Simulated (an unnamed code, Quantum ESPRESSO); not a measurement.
# KCl (Pm-3m): from the cell to the phonon bands

How does KCl (Pm-3m) vibrate, and is this structure a minimum?

Calculated with Quantum ESPRESSO 7.5; DFT LDA, scalar-relativistic, plane waves, PseudoDojo norm-conserving pseudopotentials.

This is a report of a sequence of runs, with most program output left out.

## (1) Starting point

It takes space group Pm-3m (No. 221, cubic). Conventional cell: a = 3.839 Å, b = 3.839 Å, c = 3.839 Å, α = 90.00°, β = 90.00°, γ = 90.00°. K has 8 Cl at 3.32 Å nearest. Nearest to Cl lie 8 K at 3.32 Å. Farther neighbours and most contacts between anions are not listed.

## (2) A first look

A cheap run with smearing and empty bands tells whether the crystal has a gap, which decides between fixed occupations and smearing later on.

File probe.in:

```
 &control
    calculation='scf',
    prefix='x',
    outdir='./tmp',
    pseudo_dir='./pseudo',
    tprnfor=.true.,
    tstress=.true.,
    verbosity='high',
 /
 &system
    ibrav=0,
    nat=2,
    ntyp=2,
    ecutwfc=72.0,
    occupations='smearing',
    smearing='gaussian',
    degauss=0.01,
 /
 &electrons
    conv_thr=1.0d-07,
    mixing_beta=0.7,
    electron_maxstep=100,
 /
ATOMIC_SPECIES
 K      39.0983  K.upf
 Cl     35.4500  Cl.upf
CELL_PARAMETERS angstrom
     3.839196000    0.000000000    0.000000000
     0.000000000    3.839196000    0.000000000
     0.000000000    0.000000000    3.839196000
ATOMIC_POSITIONS crystal
 K      0.000000000   0.000000000   0.000000000
 Cl     0.500000000   0.500000000   0.500000000
K_POINTS automatic
 6 6 6 0 0 0
```

Run with:

```sh
OMP_NUM_THREADS=1 mpirun -n 2 pw.x -nk 2 -in probe.in > probe.out
```

Numbers from this step:

```yaml
volume_per_atom: 28.29 Å³
pressure: -3.168 GPa
gap_on_the_k_mesh: 4.364 eV
```

A gap of 4.4 eV opens on this mesh, so the crystal is taken as an insulator; the start stands at -3.2 GPa.

## (3) Relaxing the cell and atoms

Frequencies change by per cents with a per cent of volume, so the structure is first brought to rest at this level of theory.

File relax.in:

```
 &control
    calculation='vc-relax',
    prefix='x',
    outdir='./tmp',
    pseudo_dir='./pseudo',
    tprnfor=.true.,
    tstress=.true.,
    forc_conv_thr=2.0d-05,
    etot_conv_thr=1.0d-07,
    nstep=40,
 /
 &system
    ibrav=0,
    nat=2,
    ntyp=2,
    ecutwfc=72.0,
    occupations='fixed',
    nbnd=10,
 /
 &electrons
    conv_thr=1.0d-11,
    mixing_beta=0.7,
    electron_maxstep=100,
 /
 &ions
 /
 &cell
    press_conv_thr=0.1,
 /
ATOMIC_SPECIES
 K      39.0983  K.upf
 Cl     35.4500  Cl.upf
CELL_PARAMETERS angstrom
     3.839196000    0.000000000    0.000000000
     0.000000000    3.839196000    0.000000000
     0.000000000    0.000000000    3.839196000
ATOMIC_POSITIONS crystal
 K      0.000000000   0.000000000   0.000000000
 Cl     0.500000000   0.500000000   0.500000000
K_POINTS automatic
 6 6 6 0 0 0
```

Run with:

```sh
OMP_NUM_THREADS=1 mpirun -n 2 pw.x -nk 2 -in relax.in > relax.out
```

Relaxation path:

```tsv
step	energy less that of the first step (eV)	largest force (eV/Å)	pressure (GPa)	volume (Å³)
1	0.0000	0.0000	-3.17	56.59
2	-0.0174	0.0000	-2.97	55.68
3	-0.0410	0.0000	-2.63	54.33
4	-0.0698	0.0000	-2.01	52.36
5	-0.0956	0.0000	-0.80	49.48
6	-0.0992	0.0000	0.17	47.77
7	-0.0993	0.0000	-0.01	48.06
8	-0.0993	0.0000	0.00	48.05
9	-0.0992	0.0000	-0.01	48.05
```

```tsv
conventional cell, symmetrised	before	after	change
a (Å)	3.839	3.635	-5.3 %
b (Å)	3.839	3.635	-5.3 %
c (Å)	3.839	3.635	-5.3 %
volume (Å³/atom)	28.29	24.02	-15.1 %
```

Final coordinates:

```xyz
2
Lattice="3.6354 0.0000 0.0000 0.0000 3.6354 0.0000 0.0000 0.0000 3.6354" Properties=species:S:1:pos:R:3 pbc="T T T"
K     0.0000    0.0000    0.0000
Cl    1.8177    1.8177    1.8177
```

The last row of the table of steps is pw.x's closing run on a basis chosen anew for the final cell, so its energy can jump.

This step gave:

* volume per atom: 24.02 Å³
* pressure: -0.005 GPa
* gap on the k-mesh: 5.125 eV

The volume changes by -15.1 % from the cell with which this run began.

## (4) Self-consistent run for the response

The response is built on this ground state, so it is converged far tighter than an energy would need. With a gap, occupations are fixed, which also allows the response to an electric field.

File scf.in:

```
 &control
    calculation='scf',
    prefix='x',
    outdir='./tmp',
    pseudo_dir='./pseudo',
    tprnfor=.true.,
    tstress=.true.,
 /
 &system
    ibrav=0,
    nat=2,
    ntyp=2,
    ecutwfc=72.0,
    occupations='fixed',
    nbnd=10,
 /
 &electrons
    conv_thr=1.0d-12,
    mixing_beta=0.7,
    electron_maxstep=100,
 /
ATOMIC_SPECIES
 K      39.0983  K.upf
 Cl     35.4500  Cl.upf
CELL_PARAMETERS angstrom
     3.635377863    0.000000000    0.000000000
     0.000000000    3.635377863    0.000000000
     0.000000000    0.000000000    3.635377863
ATOMIC_POSITIONS crystal
 K      0.000000000   0.000000000   0.000000000
 Cl     0.500000000   0.500000000   0.500000000
K_POINTS automatic
 6 6 6 0 0 0
```

Run with:

```sh
OMP_NUM_THREADS=1 mpirun -n 2 pw.x -nk 2 -in scf.in > scf.out
```

The cell stands at -0.005 GPa, close enough for phonons.

## (5) Phonons on a q mesh

Linear response treats each wavevector in the unit cell, with no supercell; the 2×2×2 mesh fixes the range of the force constants to be had.

File ph.in:

```
phonons
 &inputph
    prefix='x',
    outdir='./tmp',
    fildyn='x.dyn',
    tr2_ph=1.0d-18,
    epsil=.true.,
    ldisp=.true.,
    nq1=2,
    nq2=2,
    nq3=2,
 /
```

Run with:

```sh
OMP_NUM_THREADS=1 mpirun -n 2 ph.x -nk 2 -in ph.in > ph.out
```

Read from the output:

```yaml
miss_of_the_charge_sum_rule: 0.004020 e
largest_acoustic_frequency_at_the_zone_centre_before_the_sum_rule: -1.04 cm⁻¹
highest_optical_zone_centre_mode_no_lo_to_term: 136.3 cm⁻¹
lowest_optical_zone_centre_mode: 136.3 cm⁻¹
mean_high_frequency_dielectric_constant: 2.835
largest_born_charge_in_size_third_of_the_trace: 1.189 e
lowest_mode_on_the_q_mesh_acoustic_ones_at_the_zone_centre_apart: 80.24 cm⁻¹
```

Frequencies (cm⁻¹) at each irreducible wavevector; negative means imaginary. Frequencies by wavevector:

```tsv
q (fractions)	star	mode 1	mode 2	mode 3	mode 4	mode 5	mode 6
0 0 0	1	-1.04	-1.04	-1.04	136.3	136.3	136.3
0 0 -0.5	3	87.11	87.11	96.47	96.47	171.9	177.8
0 -0.5 -0.5	3	80.24	85.03	116.2	116.2	169.3	169.3
-0.5 -0.5 -0.5	1	128.5	128.5	128.5	153.3	153.3	153.3
```

Optical modes; normalised displacements of the dynamical-matrix file. The modes at Γ (shares of kinetic energy by element, %):

```tsv
mode	frequency (cm⁻¹)	symmetry	K %	Cl %
1	136.3	T1u	48	52
2	136.3	T1u	48	52
3	136.3	T1u	48	52
```

Displacements in mode 2 (136.3 cm⁻¹), the largest set to 1:
```
K1   0.00  0.00 -0.91
Cl2  0.00  0.00  1.00
```

Born charge (rows field, columns displacement), before the sum rule (e), principal values of the symmetric part by kind of site:

```tsv
atom	atoms with these values	low	middle	high	mean
K1	1	1.18	1.18	1.18	1.18
Cl2	1	-1.19	-1.19	-1.19	-1.19
```

In full for K1:

```
1.18 0.00 0.00
0.00 1.18 0.00
0.00 0.00 1.18
```

High-frequency dielectric tensor:

```
2.84 0.00 0.00
0.00 2.84 0.00
0.00 0.00 2.84
```

The acoustic modes at Γ come out as far as 1.0 cm⁻¹ from zero, where they should vanish, a small numerical error; the Born charges miss their sum rule by 0.0040 e, which is good.

## (6) Fourier transform to real space

The dynamical matrices of the mesh are Fourier-transformed to force constants in real space, after the long-range dipole part is taken out.

File q2r.in:

```
 &input
    fildyn='x.dyn',
    zasr='simple',
    flfrc='x.fc',
 /
```

Run with:

```sh
q2r.x < q2r.in > q2r.out
```

## (7) Dispersion

From the force constants any wavevector is cheap; points of the mesh come back as solved, but for the sum rule and, in polar crystals, the LO-TO term at Γ; the rest is interpolation.

File matdyn.in:

```
 &input
    asr='simple',
    flfrc='x.fc',
    flfrq='x.freq',
    flvec='x.modes',
    q_in_band_form=.true.,
    q_in_cryst_coord=.true.,
 /
8
  0.0000000   0.0000000   0.0000000  12  ! GAMMA
  0.0000000   0.5000000   0.0000000  12  ! X
  0.5000000   0.5000000   0.0000000  12  ! M
  0.0000000   0.0000000   0.0000000  12  ! GAMMA
  0.5000000   0.5000000   0.5000000  12  ! R
  0.0000000   0.5000000   0.0000000   1  ! X
  0.5000000   0.5000000   0.5000000  12  ! R
  0.5000000   0.5000000   0.0000000   1  ! M
```

Run with:

```sh
matdyn.x -in matdyn.in > matdyn.out
```

Numbers from this step:

```yaml
lowest_frequency_on_the_path: 0 cm⁻¹
```

Matdyn.x, sum rule simple. The phonon branches at the labelled points (cm⁻¹):

```tsv
point	branch 1	branch 2	branch 3	branch 4	branch 5	branch 6
Γ	0	0	0	136	136	214
halfway	48	48	103	124	124	207
X	87	87	96	96	172	178
halfway	84	91	110	124	159	169
M	80	85	116	116	169	169
halfway	60	83	114	122	154	175
Γ	0	0	0	136	136	214
halfway	90	90	130	143	143	153
R	128	128	128	153	153	153
halfway	107	108	119	124	152	164
X	87	87	96	96	172	178
jump to R	128	128	128	153	153	153
halfway	107	120	120	124	163	163
M	80	85	116	116	169	169
```

All branches are real along the path.

## (8) Sums over the zone

Sums over the zone need many more wavevectors than were solved, so the interpolation is sampled on a dense mesh.

File matdyn.in:

```
 &input
    asr='simple',
    flfrc='x.fc',
    dos=.true.,
    fldos='x.dos',
    nk1=12,
    nk2=12,
    nk3=12,
    deltaE=1.0,
 /
```

Run with:

```sh
matdyn.x -in matdyn.in > matdyn.out
```

Read from the output:

| Item | Value |
| --- | --- |
| share of modes beyond 3i cm⁻¹ on the dense interpolated mesh | 0 |
| zero-point energy per atom | 22.81 meV |
| heat capacity at 300 K | 24.18 J/(mol atoms K) |
| vibrational entropy at 300 K | 39.75 J/(mol atoms K) |

The phonon density of states has structure finer than the step of the table below, so its rows give means over 5 cm⁻¹, whole bins alone (the curve runs from 0 to 215 cm⁻¹). Peaks (cm⁻¹: height): total 114.0: 0.0762, 122.0: 0.0863, 167.0: 0.0749; Cl 112.0: 0.0347, 124.0: 0.0357, 167.0: 0.0566; K 83.0: 0.0367, 115.0: 0.0439, 122.0: 0.0517, 154.0: 0.0265.

Tetrahedra. The phonon density of states by wavenumber; means over each step; values in 1/cm⁻¹/cell:

```tsv
wavenumber (cm⁻¹)	total	Cl	K
5	4.6e-5	2.2e-5	2.3e-5
10	1.7e-4	8.1e-5	9.2e-5
15	4.0e-4	1.9e-4	2.1e-4
20	9.4e-4	4.4e-4	4.9e-4
25	0.00148	6.9e-4	7.8e-4
30	0.00229	0.00107	0.00121
35	0.00347	0.00162	0.00185
40	0.00490	0.00227	0.00264
45	0.00641	0.00294	0.00347
50	0.00825	0.00374	0.00451
55	0.0104	0.00462	0.00574
60	0.0130	0.00570	0.00732
65	0.0164	0.00700	0.00944
70	0.0206	0.00840	0.0122
75	0.0261	0.00995	0.0162
80	0.0396	0.0118	0.0278
85	0.0443	0.0109	0.0334
90	0.0432	0.0157	0.0276
95	0.0496	0.0227	0.0269
100	0.0474	0.0207	0.0267
105	0.0585	0.0248	0.0336
110	0.0717	0.0327	0.0389
115	0.0712	0.0310	0.0402
120	0.0683	0.0291	0.0392
125	0.0738	0.0335	0.0403
130	0.0624	0.0301	0.0324
135	0.0566	0.0258	0.0308
140	0.0314	0.0184	0.0129
145	0.0295	0.0188	0.0108
150	0.0385	0.0230	0.0155
155	0.0634	0.0392	0.0242
160	0.0613	0.0420	0.0193
165	0.0659	0.0489	0.0171
170	0.0329	0.0251	0.00786
175	0.0179	0.0131	0.00483
180	0.0142	0.00942	0.00475
185	0.0112	0.00673	0.00446
190	0.00927	0.00527	0.00400
195	0.00750	0.00414	0.00336
200	0.00625	0.00338	0.00287
205	0.00484	0.00258	0.00226
210	0.00253	0.00134	0.00119
```

Harmonic thermodynamic functions per atom, summed over the density of states scaled to three modes an atom; melting is ignored. Thermodynamic functions:

```tsv
T (K)	F_vib (meV/atom)	S (J/mol-atom/K)	C_V (J/mol-atom/K)
0	22.81	0	0
50	22.14	4.684	10.26
100	16.97	15.13	19.2
200	-7.12	30.1	23.28
300	-43.63	39.75	24.18
400	-88.62	46.76	24.51
500	-140	52.24	24.67
600	-196.6	56.75	24.75
700	-257.4	60.57	24.8
800	-321.9	63.88	24.84
900	-389.7	66.81	24.86
1000	-460.3	69.43	24.87
```

At 300 K the heat capacity has reached 97 % of the Dulong-Petit value.

## (9) Modes with the sum rule

A rigid shift of the crystal must cost nothing, but grids and finite bases break this; the acoustic sum rule is imposed before the matrix is diagonalised again. With Born charges the intensities follow, and the static dielectric tensor.

File dynmat.in:

```
 &input
    fildyn='x.dyn1',
    asr='simple',
    lperm=.true.,
 /
```

Run with:

```sh
dynmat.x -in dynmat.in > dynmat.out
```

Numbers from this step:

* mean static dielectric constant: 7.014

Zone-centre frequencies as printed; negative means imaginary. Modes:

```tsv
mode	frequency (cm⁻¹)
1	0
2	0
3	0
4	136.3
5	136.3
6	136.3
```

Degenerate modes summed, no LO-TO term. Infrared lines, with heights relative to the strongest:

```tsv
position (cm⁻¹)	lines merged	label	IR intensity, relative
136	3	T1u	100
```

Static dielectric tensor (ions relaxed, fixed cell):

```
7.01 0.00 0.00
0.00 7.01 0.00
0.00 0.00 7.01
```

The rule moves no optical mode by more than 0.1 cm⁻¹.

## (10) Sum rules set otherwise: a sum rule for molecules or wires on a crystal

This rule also removes rotations, which suits wires and not a crystal; it is tried to see the harm.

File dynmat.in:

```
 &input
    fildyn='x.dyn1',
    asr='one-dim',
    lperm=.true.,
 /
```

Run with:

```sh
dynmat.x -in dynmat.in > dynmat.out
```

The run ended normally, but on settings that are not sound.

The fault: a sum rule for molecules or wires on a crystal; 1 optical mode is projected out to zero frequency, as if it were a rotation, and the static dielectric tensor is spoilt.

For a crystal the rule has to be 'simple' or 'crystal'.

Zone-centre frequencies as printed; negative means imaginary. Modes:

```tsv
mode	frequency (cm⁻¹)
1	0
2	0
3	0
4	0
5	136.3
6	136.3
```

## (11) Sum rules set otherwise (asr no)

Without the rule the raw error of the acoustic modes shows.

File dynmat.in:

```
 &input
    fildyn='x.dyn1',
    asr='no',
    lperm=.true.,
 /
```

Run with:

```sh
dynmat.x -in dynmat.in > dynmat.out
```

Zone-centre frequencies as printed; negative means imaginary. Modes:

```tsv
mode	frequency (cm⁻¹)
1	-1.04
2	-1.04
3	-1.04
4	136.3
5	136.3
6	136.3
```

Against the first rule no mode moves by more than 1.1 cm⁻¹.

## (12) The LO-TO splitting (1 0 0)

A longitudinal polar mode sets up a macroscopic field that stiffens it; the term hangs on the direction from which q goes to zero.

File dynmat.in:

```
 &input
    fildyn='x.dyn1',
    asr='simple',
    q(1)=1.0,
    q(2)=0.0,
    q(3)=0.0,
 /
```

Run with:

```sh
dynmat.x -in dynmat.in > dynmat.out
```

Numbers from this step:

```
highest mode moved by the LO-TO term : 214.3 cm⁻¹
```

Zone-centre frequencies as printed; negative means imaginary. Modes:

```tsv
mode	frequency (cm⁻¹)
1	0
2	0
3	0
4	136.3
5	136.3
6	214.3
```

The field moves one mode, from 136 to 214 cm⁻¹; the others stay.

## (13) The dispersion under another sum rule (asr all)

The sum rule corrects the force constants themselves, so it can shift branches at any wavevector, low ones most.

File matdyn.in:

```
 &input
    asr='all',
    flfrc='x.fc',
    flfrq='x.freq',
    flvec='x.modes',
    q_in_band_form=.true.,
    q_in_cryst_coord=.true.,
 /
8
  0.0000000   0.0000000   0.0000000   8  ! GAMMA
  0.0000000   0.5000000   0.0000000   8  ! X
  0.5000000   0.5000000   0.0000000   8  ! M
  0.0000000   0.0000000   0.0000000   8  ! GAMMA
  0.5000000   0.5000000   0.5000000   8  ! R
  0.0000000   0.5000000   0.0000000   1  ! X
  0.5000000   0.5000000   0.5000000   8  ! R
  0.5000000   0.5000000   0.0000000   1  ! M
```

Run with:

```sh
matdyn.x -in matdyn.in > matdyn.out
```

At the labelled points the branches move by no more than 0.1 cm⁻¹. The log warns that this rule wants the long-range part of the force constants stored apart (write_lr, read_lr) in a polar crystal, which was not done.

## (14) The same in the unnamed code

A second program on the same cell, potentials, cutoff and meshes tests the implementation of the phonon response, not its convergence. Its field response is summed in its own way. Its k mesh is centred on Γ.

This step: DFT LDA, scalar-relativistic, plane waves, PseudoDojo norm-conserving pseudopotentials (unnamed code).

File input.yaml:

```yaml
crystal:
  lattice:
    - [3.635377863, 0.0, 0.0]
    - [0.0, 3.635377863, 0.0]
    - [0.0, 0.0, 3.635377863]
  atoms:
    - { symbol: K, position: [0.0, 0.0, 0.0] }
    - { symbol: Cl, position: [0.5, 0.5, 0.5] }
kpoints:
  mp_grid: { grid: [6, 6, 6] }
hamiltonian:
  xc: lda
  pseudopotentials: { kind: nc, accuracy: standard }
scf:
  occupations: { method: fixed }
output:
  eigenvalues: true
basis:
  ecutwfc: 979.61
phonons:
  method: dfpt
  dielectric: true
  rigid_motions: translations
  qmesh: [2, 2, 2]
  temperatures: { t_max: 1000, t_step: 50 }
  qpath:
    path:
      - [[0.0, 0.0, 0.0], [0.0, 0.5, 0.0], [0.5, 0.5, 0.0], [0.0, 0.0, 0.0], [0.5, 0.5, 0.5], [0.0, 0.5, 0.0]]
      - [[0.5, 0.5, 0.5], [0.5, 0.5, 0.0]]
    npoints: 12
```

Run with:

```sh
dft run input.yaml --threads 2 --pin off --max-ram 4096MiB --backend cpu --events-out ev --progress --plain --runs-dir out
```

Run time: 50 s. Hardware: 2 threads; peak memory 0.66 GiB.

Read from the output:

* sum-rule residual before enforcement: 1.85e-4 eV/Å²
* miss of the charge sum rule: 0.002927 e
* estimated error of the dielectric tensor: 0.006386
* estimated error of the Born charges: 0.01156 e
* mean frequency: 122.7 cm⁻¹
* Debye temperature (second moment): 237 K
* logarithmic mean frequency: 116.9 cm⁻¹
* mean high-frequency dielectric constant: 2.828
* largest Born charge in size (third of the trace): 1.184 e
* mean static dielectric constant: 6.984
* highest mode moved by the LO-TO term: 214.2 cm⁻¹
* zero-point energy per atom: 22.82 meV
* vibrational entropy at 300 K: 39.77 J/(mol atoms K)

Transverse modes. Infrared lines, with heights relative to the strongest:

```tsv
position (cm⁻¹)	label	IR intensity ((D/Å)²/amu), degenerate modes summed, relative
136	T1u	100
```

## (15) Side by side: QE PseudoDojo and the unnamed code, PseudoDojo

Worked out from the results:

* root-mean-square difference: 0.01 cm⁻¹
* largest difference: 0.03 cm⁻¹
* root-mean-square difference on the path: 0 cm⁻¹
* largest difference on the path: 0.2 cm⁻¹

The two runs side by side. Further quantities:

```tsv
quantity	QE PseudoDojo	unnamed code, PseudoDojo
mean ε∞	2.835	2.828
largest Born charge in size (e; the first before, the second after the charge sum rule)	1.189	1.184
```

The interpolated bands of the two lie on top of each other.

At the solved wavevectors the largest difference (acoustic modes at Γ apart) is 0.02 % of the highest mode.

## (16) Results

| Property | Result |
| --- | --- |
| space group after relaxation | Pm-3m |
| volume per atom | 24.0 Å³ |
| gap on the k-mesh | 5.13 eV |
| highest optical zone-centre mode (no LO-TO term) | 136.3 cm⁻¹ |
| highest mode moved by the LO-TO term | 214.3 cm⁻¹ |
| mean high-frequency dielectric constant | 2.84 |
| largest Born charge in size (third of the trace) | 1.19 e |
| mean static dielectric constant | 7.01 |
| q mesh | 2×2×2 |
| lowest mode on the q mesh (acoustic ones at the zone centre apart) | 80.2 cm⁻¹ |
| zero-point energy per atom | 22.8 meV |
| heat capacity at 300 K | 24.2 J/(mol atoms K) |
| vibrational entropy at 300 K | 39.7 J/(mol atoms K) |
| imaginary modes on the q mesh | none |
| largest difference from the unnamed code, PseudoDojo | 0.03 cm⁻¹ |

**Reading.** KCl (Pm-3m) is dynamically stable on the 2×2×2 mesh; its spectrum reaches 214 cm⁻¹. At the LDA level the optical modes of KCl (Pm-3m) at the zone centre (no LO-TO term) lie at 136 cm⁻¹. Along the directions run, the highest mode that the macroscopic field moves lies at 214 cm⁻¹. Lattice motion raises the mean dielectric constant from 2.835 to 7.014. The Born charge of Cl is -1.189 e against a formal charge of -1, somewhat above it. The Lyddane-Sachs-Teller relation holds: (ωLO/ωTO)² is 2.47 and ε₀/ε∞ is 2.47. QE PseudoDojo and the unnamed code, PseudoDojo agree to 0.03 cm⁻¹ (0.02 % of the highest mode compared) on all solved modes but the acoustic ones at Γ, without the LO-TO term. These are harmonic frequencies at zero temperature: anharmonic shifts and linewidths and thermal expansion are left out. The q mesh stands for a supercell only 7.3 Å across, so branches between the solved wavevectors are rough. The structure comes from a database and need not be the phase that is stable at ambient conditions.

[Host names and launcher messages were left out of these logs when they were recorded.]

[Logs are printed without paths, hosts, clocks, repeated set-up lines and the standing remarks that a program may print on its own settings, such as how far it seeks lower states.]

[Hosts, paths, dates, database ids (printed as entryN), source tags and the programs' standing remarks are cut or masked in the printed files.]
